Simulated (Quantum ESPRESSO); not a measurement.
# Be2C (Fm-3m): phonons against volume, part 4 of 9

Aim: how the vibrations of Be2C shift with volume, and the expansion that follows.

Measurements to reproduce:
- heat capacity C_P per formula unit 43.3 J/mol/K near room temperature (given in “High-Throughput Prediction of Finite-Temperature Properties using the Quasi-Harmonic Approximation”, 2016, arXiv:1603.06924)

Quantum ESPRESSO 7.5; DFT PBE, scalar-relativistic, plane waves, GBRV ultrasoft pseudopotentials.

So far. Step 3 (Relaxation): After the last step pw.x solved the final cell once more on a basis chosen for it, which moves the energy without moving the atoms. Step 4 (Ground state at this cell): On a basis chosen for the relaxed cell the pressure is 0.001 GPa, small enough for phonons.

The database entry behind the starting cell differs from later determinations by our own check (0.1 to 0.3 % short, probably kX units), so it need not match the best structure at ambient conditions.

### Step 5. Born charges and dielectric tensor

In a polar crystal the Born charges and ε∞ give the long-range dipole term that a finite supercell misses. They are those of this k-mesh and were not tested on a denser one; where the gap is small they converge slowly, and the LO modes with them.

Input file ph.in:

```
phonons
&INPUTPH
  prefix = 'x'
  outdir = './tmp'
  fildyn = 'x.dyn'
  tr2_ph = 1.0d-18
  epsil  = .true.
/
0.000000000 0.000000000 0.000000000
```

Input file scf.in:

```
&CONTROL
  calculation = 'scf'
  prefix      = 'x'
  outdir      = './tmp'
  pseudo_dir  = './pseudo'
  tprnfor     = .true.
  tstress     = .true.
/
&SYSTEM
  ibrav       = 0
  nat         = 3
  ntyp        = 2
  ecutwfc     = 45.0
  ecutrho     = 270.0
  occupations = 'fixed'
  nbnd        = 8
/
&ELECTRONS
  conv_thr         = 1.0d-12
  mixing_beta      = 0.7
  electron_maxstep = 100
/
ATOMIC_SPECIES
 Be      9.0122  Be.upf
 C      12.0110  C.upf
CELL_PARAMETERS angstrom
     0.000000000    2.165612497    2.165612497
     2.165612497    0.000000000    2.165612497
     2.165612497    2.165612497    0.000000000
ATOMIC_POSITIONS crystal
 Be     0.250000000   0.250000000   0.250000000
 Be     0.750000000   0.750000000   0.750000000
 C      0.000000000   0.000000000   0.000000000
K_POINTS automatic
 12 12 12 0 0 0
```

Command:

```sh
OMP_NUM_THREADS=1 mpirun -n 8 ph.x -nk 8 -in ph.in > ph.out
```

What it wrote:

```text
[banner, memory and clock lines left out]
Program PHONON v.7.5

     ./tmp/x.save/

     IMPORTANT: XC functional enforced from input :
     Exchange-correlation= PBE
                           (   1   4   3   4   0   0   0)
     Any further DFT definition will be discarded
     Please, verify this is what you really want

     G-vector sticks info

     Reading collected, re-writing distributed wavefunctions in ./tmp/

     Number and degeneracy of irreps per q-point
       N         xq(1)         xq(2)         xq(3)   N irreps
       1   0.000000000   0.000000000   0.000000000       3
        3   3   3

     Calculation of q =    0.0000000   0.0000000   0.0000000

     phonons

     bravais-lattice index     =            0
     lattice parameter (alat)  =       5.7875  a.u.
     unit-cell volume          =     137.0783 (a.u.)^3
     number of atoms/cell      =            3
     number of atomic types    =            2
     kinetic-energy cut-off    =      45.0000  Ry
     charge density cut-off    =     270.0000  Ry
     convergence threshold     =      1.0E-18
     beta                      =       0.7000
     number of iterations used =            4
     Exchange-correlation= PBE
                           (   1   4   3   4   0   0   0)

     celldm(1)=    5.78755  celldm(2)=    0.00000  celldm(3)=    0.00000
     celldm(4)=    0.00000  celldm(5)=    0.00000  celldm(6)=    0.00000

     crystal axes: (cart. coord. in units of alat)
               a(1) = (  0.0000  0.7071  0.7071 )
               a(2) = (  0.7071  0.0000  0.7071 )
               a(3) = (  0.7071  0.7071  0.0000 )

     reciprocal axes: (cart. coord. in units 2 pi/alat)
               b(1) = ( -0.7071  0.7071  0.7071 )
               b(2) = (  0.7071 -0.7071  0.7071 )
               b(3) = (  0.7071  0.7071 -0.7071 )

     Atoms inside the unit cell:

     Cartesian axes

     site n.  atom      mass           positions (alat units)
        1  Be      9.0122   tau(    1) = (    0.35355    0.35355    0.35355  )
        2  Be      9.0122   tau(    2) = (    1.06066    1.06066    1.06066  )
        3  C      12.0110   tau(    3) = (    0.00000    0.00000    0.00000  )

     Computing dynamical matrix for
                    q = (   0.0000000   0.0000000   0.0000000 )

     49 Sym.Ops. (with q -> -q+G )

     G cutoff =  229.0832  (  10177 G-vectors)     FFT grid: ( 32, 32, 32)
     G cutoff =  152.7221  (   5601 G-vectors)  smooth grid: ( 25, 25, 25)
     number of k points=    72
                       cart. coord. in units 2pi/alat
        k(    1) = (   0.0000000   0.0000000   0.0000000), wk =   0.0011574
        k(    2) = (   0.0589256   0.0589256  -0.0589256), wk =   0.0092593
        k(    3) = (   0.1178511   0.1178511  -0.1178511), wk =   0.0092593
        k(    4) = (   0.1767767   0.1767767  -0.1767767), wk =   0.0092593
        k(    5) = (   0.2357023   0.2357023  -0.2357023), wk =   0.0092593
        k(    6) = (   0.2946278   0.2946278  -0.2946278), wk =   0.0092593
        k(    7) = (  -0.3535534  -0.3535534   0.3535534), wk =   0.0046296
        k(    8) = (   0.1178511   0.0000000  -0.0000000), wk =   0.0069444
        k(    9) = (   0.1767767   0.0589256  -0.0589256), wk =   0.0277778
        k(   10) = (   0.2357023   0.1178511  -0.1178511), wk =   0.0277778
        k(   11) = (   0.2946278   0.1767767  -0.1767767), wk =   0.0277778
        k(   12) = (   0.3535534   0.2357023  -0.2357023), wk =   0.0277778
        k(   13) = (  -0.2946278  -0.4124790   0.4124790), wk =   0.0277778
        k(   14) = (  -0.2357023  -0.3535534   0.3535534), wk =   0.0277778
        k(   15) = (  -0.1767767  -0.2946278   0.2946278), wk =   0.0277778
        k(   16) = (  -0.1178511  -0.2357023   0.2357023), wk =   0.0277778
[...]
k(   65) = (  -0.2357023  -0.4714045   0.7071068), wk =   0.0277778
        k(   66) = (  -0.1767767  -0.4124790   0.6481812), wk =   0.0555556
        k(   67) = (  -0.1178511  -0.3535534   0.5892557), wk =   0.0277778
        k(   68) = (  -0.1178511  -0.4714045   0.7071068), wk =   0.0277778
        k(   69) = (  -0.0589256  -0.4124790   0.6481812), wk =   0.0555556
        k(   70) = (   0.0000000  -0.3535534   0.5892557), wk =   0.0277778
        k(   71) = (  -0.7071068   0.2357023   0.0000000), wk =   0.0138889
        k(   72) = (  -0.7071068   0.3535534   0.0000000), wk =   0.0069444

     PseudoPot. # 1 for Be read from file:
     ./pseudo/Be.upf
     Pseudo is Ultrasoft, Zval =  4.0
     Using radial grid of  769 points,  6 beta functions with:
                l(1) =   0
                l(2) =   0
                l(3) =   0
                l(4) =   1
                l(5) =   1
                l(6) =   2
     Q(r) pseudized with 10 coefficients,  rinner =    1.000   1.000   1.000
                                                       1.000   1.000

     PseudoPot. # 2 for C  read from file:
     ./pseudo/C.upf
     Pseudo is Ultrasoft + core correction, Zval =  4.0
     Using radial grid of  721 points,  4 beta functions with:
                l(1) =   0
                l(2) =   0
                l(3) =   1
                l(4) =   1
     Q(r) pseudized with  8 coefficients,  rinner =    1.100   1.100   1.100

     Mode symmetry, O_h (m-3m)  point group:

     Electric field:
     Dielectric constant
     Born effective charges as d Force / d E

     Atomic displacements:
     There are    3 irreducible representations

     Representation     1      3 modes -  To be done

     Representation     2      3 modes -  To be done

     Representation     3      3 modes -  To be done

     Alpha used in Ewald sum =   2.7000

     Electric Fields Calculation

      thresh= 1.000E-02 alpha_mix =  0.700 |ddv_scf|^2 =  1.242E-07

      thresh= 3.523E-05 alpha_mix =  0.700 |ddv_scf|^2 =  2.002E-09

      thresh= 4.474E-06 alpha_mix =  0.700 |ddv_scf|^2 =  1.673E-10

      thresh= 1.293E-06 alpha_mix =  0.700 |ddv_scf|^2 =  6.059E-13

      thresh= 7.784E-08 alpha_mix =  0.700 |ddv_scf|^2 =  2.807E-15

      thresh= 5.298E-09 alpha_mix =  0.700 |ddv_scf|^2 =  2.976E-17

      thresh= 5.455E-10 alpha_mix =  0.700 |ddv_scf|^2 =  1.255E-18

      thresh= 1.120E-10 alpha_mix =  0.700 |ddv_scf|^2 =  1.321E-20

     End of electric fields calculation

          Dielectric constant in cartesian axis

          (       6.971158875      -0.000000000      -0.000000000 )
          (      -0.000000000       6.971158875       0.000000000 )
          (      -0.000000000       0.000000000       6.971158875 )

          Effective charges (d Force / dE) in cartesian axis without acoustic sum rule applied (asr)

           atom    1  Be    Mean Z*:        1.54988
      Ex  (        1.54988       -0.00000       -0.00000 )
      Ey  (       -0.00000        1.54988       -0.00000 )
      Ez  (       -0.00000       -0.00000        1.54988 )
           atom    2  Be    Mean Z*:        1.54988
      Ex  (        1.54988       -0.00000        0.00000 )
      Ey  (       -0.00000        1.54988        0.00000 )
      Ez  (        0.00000       -0.00000        1.54988 )
           atom    3  C     Mean Z*:       -3.08103
      Ex  (       -3.08103       -0.00000       -0.00000 )
      Ey  (       -0.00000       -3.08103       -0.00000 )
      Ez  (       -0.00000        0.00000       -3.08103 )

          Effective charges Sum: Mean:        0.01874
              0.01874       -0.00000       -0.00000
             -0.00000        0.01874       -0.00000
             -0.00000       -0.00000        0.01874

          Effective charges (d Force / dE) in cartesian axis with asr applied:
           atom    1  Be    Mean Z*:        1.54364
      E*x (        1.54364        0.00000       -0.00000 )
      E*y (        0.00000        1.54364       -0.00000 )
      E*z (       -0.00000       -0.00000        1.54364 )
           atom    2  Be    Mean Z*:        1.54364
      E*x (        1.54364        0.00000        0.00000 )
      E*y (       -0.00000        1.54364        0.00000 )
      E*z (        0.00000       -0.00000        1.54364 )
           atom    3  C     Mean Z*:       -3.08727
      E*x (       -3.08727       -0.00000        0.00000 )
      E*y (       -0.00000       -3.08727        0.00000 )
      E*z (        0.00000        0.00000       -3.08727 )

     Representation #   1 modes #   1   2   3

     Self-consistent Calculation

      thresh= 1.000E-02 alpha_mix =  0.700 |ddv_scf|^2 =  6.927E-07

      thresh= 8.323E-05 alpha_mix =  0.700 |ddv_scf|^2 =  1.248E-08

      thresh= 1.117E-05 alpha_mix =  0.700 |ddv_scf|^2 =  4.918E-10

      thresh= 2.218E-06 alpha_mix =  0.700 |ddv_scf|^2 =  1.051E-12

      thresh= 1.025E-07 alpha_mix =  0.700 |ddv_scf|^2 =  1.127E-15

      thresh= 3.356E-09 alpha_mix =  0.700 |ddv_scf|^2 =  8.197E-17

      thresh= 9.054E-10 alpha_mix =  0.700 |ddv_scf|^2 =  1.556E-19

     End of self-consistent calculation

     Convergence has been achieved

     Representation #   2 modes #   4   5   6

     Self-consistent Calculation

      thresh= 1.000E-02 alpha_mix =  0.700 |ddv_scf|^2 =  3.208E-07

[...]
End of self-consistent calculation

     Convergence has been achieved

     Representation #   3 modes #   7   8   9

     Self-consistent Calculation

      thresh= 1.000E-02 alpha_mix =  0.700 |ddv_scf|^2 =  3.792E-07

      thresh= 6.158E-05 alpha_mix =  0.700 |ddv_scf|^2 =  1.592E-08

      thresh= 1.262E-05 alpha_mix =  0.700 |ddv_scf|^2 =  3.784E-10

      thresh= 1.945E-06 alpha_mix =  0.700 |ddv_scf|^2 =  1.432E-11

      thresh= 3.784E-07 alpha_mix =  0.700 |ddv_scf|^2 =  3.689E-14

      thresh= 1.921E-08 alpha_mix =  0.700 |ddv_scf|^2 =  1.381E-16

      thresh= 1.175E-09 alpha_mix =  0.700 |ddv_scf|^2 =  1.364E-17

      thresh= 3.693E-10 alpha_mix =  0.700 |ddv_scf|^2 =  1.936E-20

     End of self-consistent calculation

     Convergence has been achieved

     Number of q in the star =    1
     List of q in the star:
          1   0.000000000   0.000000000   0.000000000

          Dielectric constant in cartesian axis

          (       6.971158875      -0.000000000      -0.000000000 )
          (      -0.000000000       6.971158875       0.000000000 )
          (      -0.000000000       0.000000000       6.971158875 )

          Effective charges (d Force / dE) in cartesian axis without acoustic sum rule applied (asr)

           atom    1  Be    Mean Z*:        1.54988
      Ex  (        1.54988       -0.00000       -0.00000 )
      Ey  (       -0.00000        1.54988       -0.00000 )
      Ez  (       -0.00000       -0.00000        1.54988 )
           atom    2  Be    Mean Z*:        1.54988
      Ex  (        1.54988       -0.00000        0.00000 )
      Ey  (       -0.00000        1.54988        0.00000 )
      Ez  (        0.00000       -0.00000        1.54988 )
           atom    3  C     Mean Z*:       -3.08103
      Ex  (       -3.08103       -0.00000       -0.00000 )
      Ey  (       -0.00000       -3.08103       -0.00000 )
      Ez  (       -0.00000        0.00000       -3.08103 )

          Effective charges Sum: Mean:        0.01874
              0.01874       -0.00000       -0.00000
             -0.00000        0.01874       -0.00000
             -0.00000       -0.00000        0.01874

          Effective charges (d Force / dE) in cartesian axis with asr applied:
           atom    1  Be    Mean Z*:        1.54364
      E*x (        1.54364        0.00000       -0.00000 )
      E*y (        0.00000        1.54364       -0.00000 )
      E*z (       -0.00000       -0.00000        1.54364 )
           atom    2  Be    Mean Z*:        1.54364
      E*x (        1.54364        0.00000        0.00000 )
      E*y (       -0.00000        1.54364        0.00000 )
      E*z (        0.00000       -0.00000        1.54364 )
           atom    3  C     Mean Z*:       -3.08727
      E*x (       -3.08727       -0.00000        0.00000 )
      E*y (       -0.00000       -3.08727        0.00000 )
      E*z (        0.00000        0.00000       -3.08727 )

     Diagonalizing the dynamical matrix

     q = (    0.000000000   0.000000000   0.000000000 )

 **************************************************************************
     freq (    1) =      -1.221383 [THz] =     -40.740938 [cm-1]
     freq (    2) =      -1.221383 [THz] =     -40.740938 [cm-1]
     freq (    3) =      -1.221383 [THz] =     -40.740938 [cm-1]
     freq (    4) =      19.069751 [THz] =     636.098428 [cm-1]
     freq (    5) =      19.069751 [THz] =     636.098428 [cm-1]
     freq (    6) =      19.069751 [THz] =     636.098428 [cm-1]
     freq (    7) =      20.851078 [THz] =     695.517110 [cm-1]
     freq (    8) =      20.851078 [THz] =     695.517110 [cm-1]
     freq (    9) =      20.851078 [THz] =     695.517110 [cm-1]
 **************************************************************************

     Mode symmetry, O_h (m-3m)  point group:

     freq (   1-   3) =        -40.7  [cm-1]   --> T_1u G_15  G_4- I
     freq (   4-   6) =        636.1  [cm-1]   --> T_1u G_15  G_4- I
     freq (   7-   9) =        695.5  [cm-1]   --> T_2g G_25' G_5+ R
```

Wall time 32 s (8 MPI ranks of Arm Neoverse V1, shared host); 4.2 min of CPU time.

ε∞:

```
6.97 0.00 0.00
0.00 6.97 0.00
0.00 0.00 6.97
```

Born charge (rows field, columns displacement), before the sum rule (e), principal values of the symmetric part by kind of site:

```
atom  atoms with these values    low  middle   high   mean
 Be1                        2   1.55    1.55   1.55   1.55
  C3                        1  -3.08   -3.08  -3.08  -3.08
```

In full for C3:

```
-3.08  0.00  0.00
 0.00 -3.08  0.00
 0.00  0.00 -3.08
```

The Born charges sum to zero within 0.019 e; the rest is removed before use. Acoustic frequencies in this log differ from zero by the error of the sum rule, which ph.x does not impose.

(Continued in part 5 of 9.)

[Logs are printed without paths, hosts, clocks, repeated set-up lines and the standing remarks that a program may print on its own settings, such as how far it seeks lower states.]

[Hosts, paths, dates, database ids (printed as entryN), source tags and the programs' standing remarks are cut or masked in the printed files.]

[A step with changed settings may run another functional than the one named; its input shows which.]

[Of the runs on displaced cells, only some may be shown.]
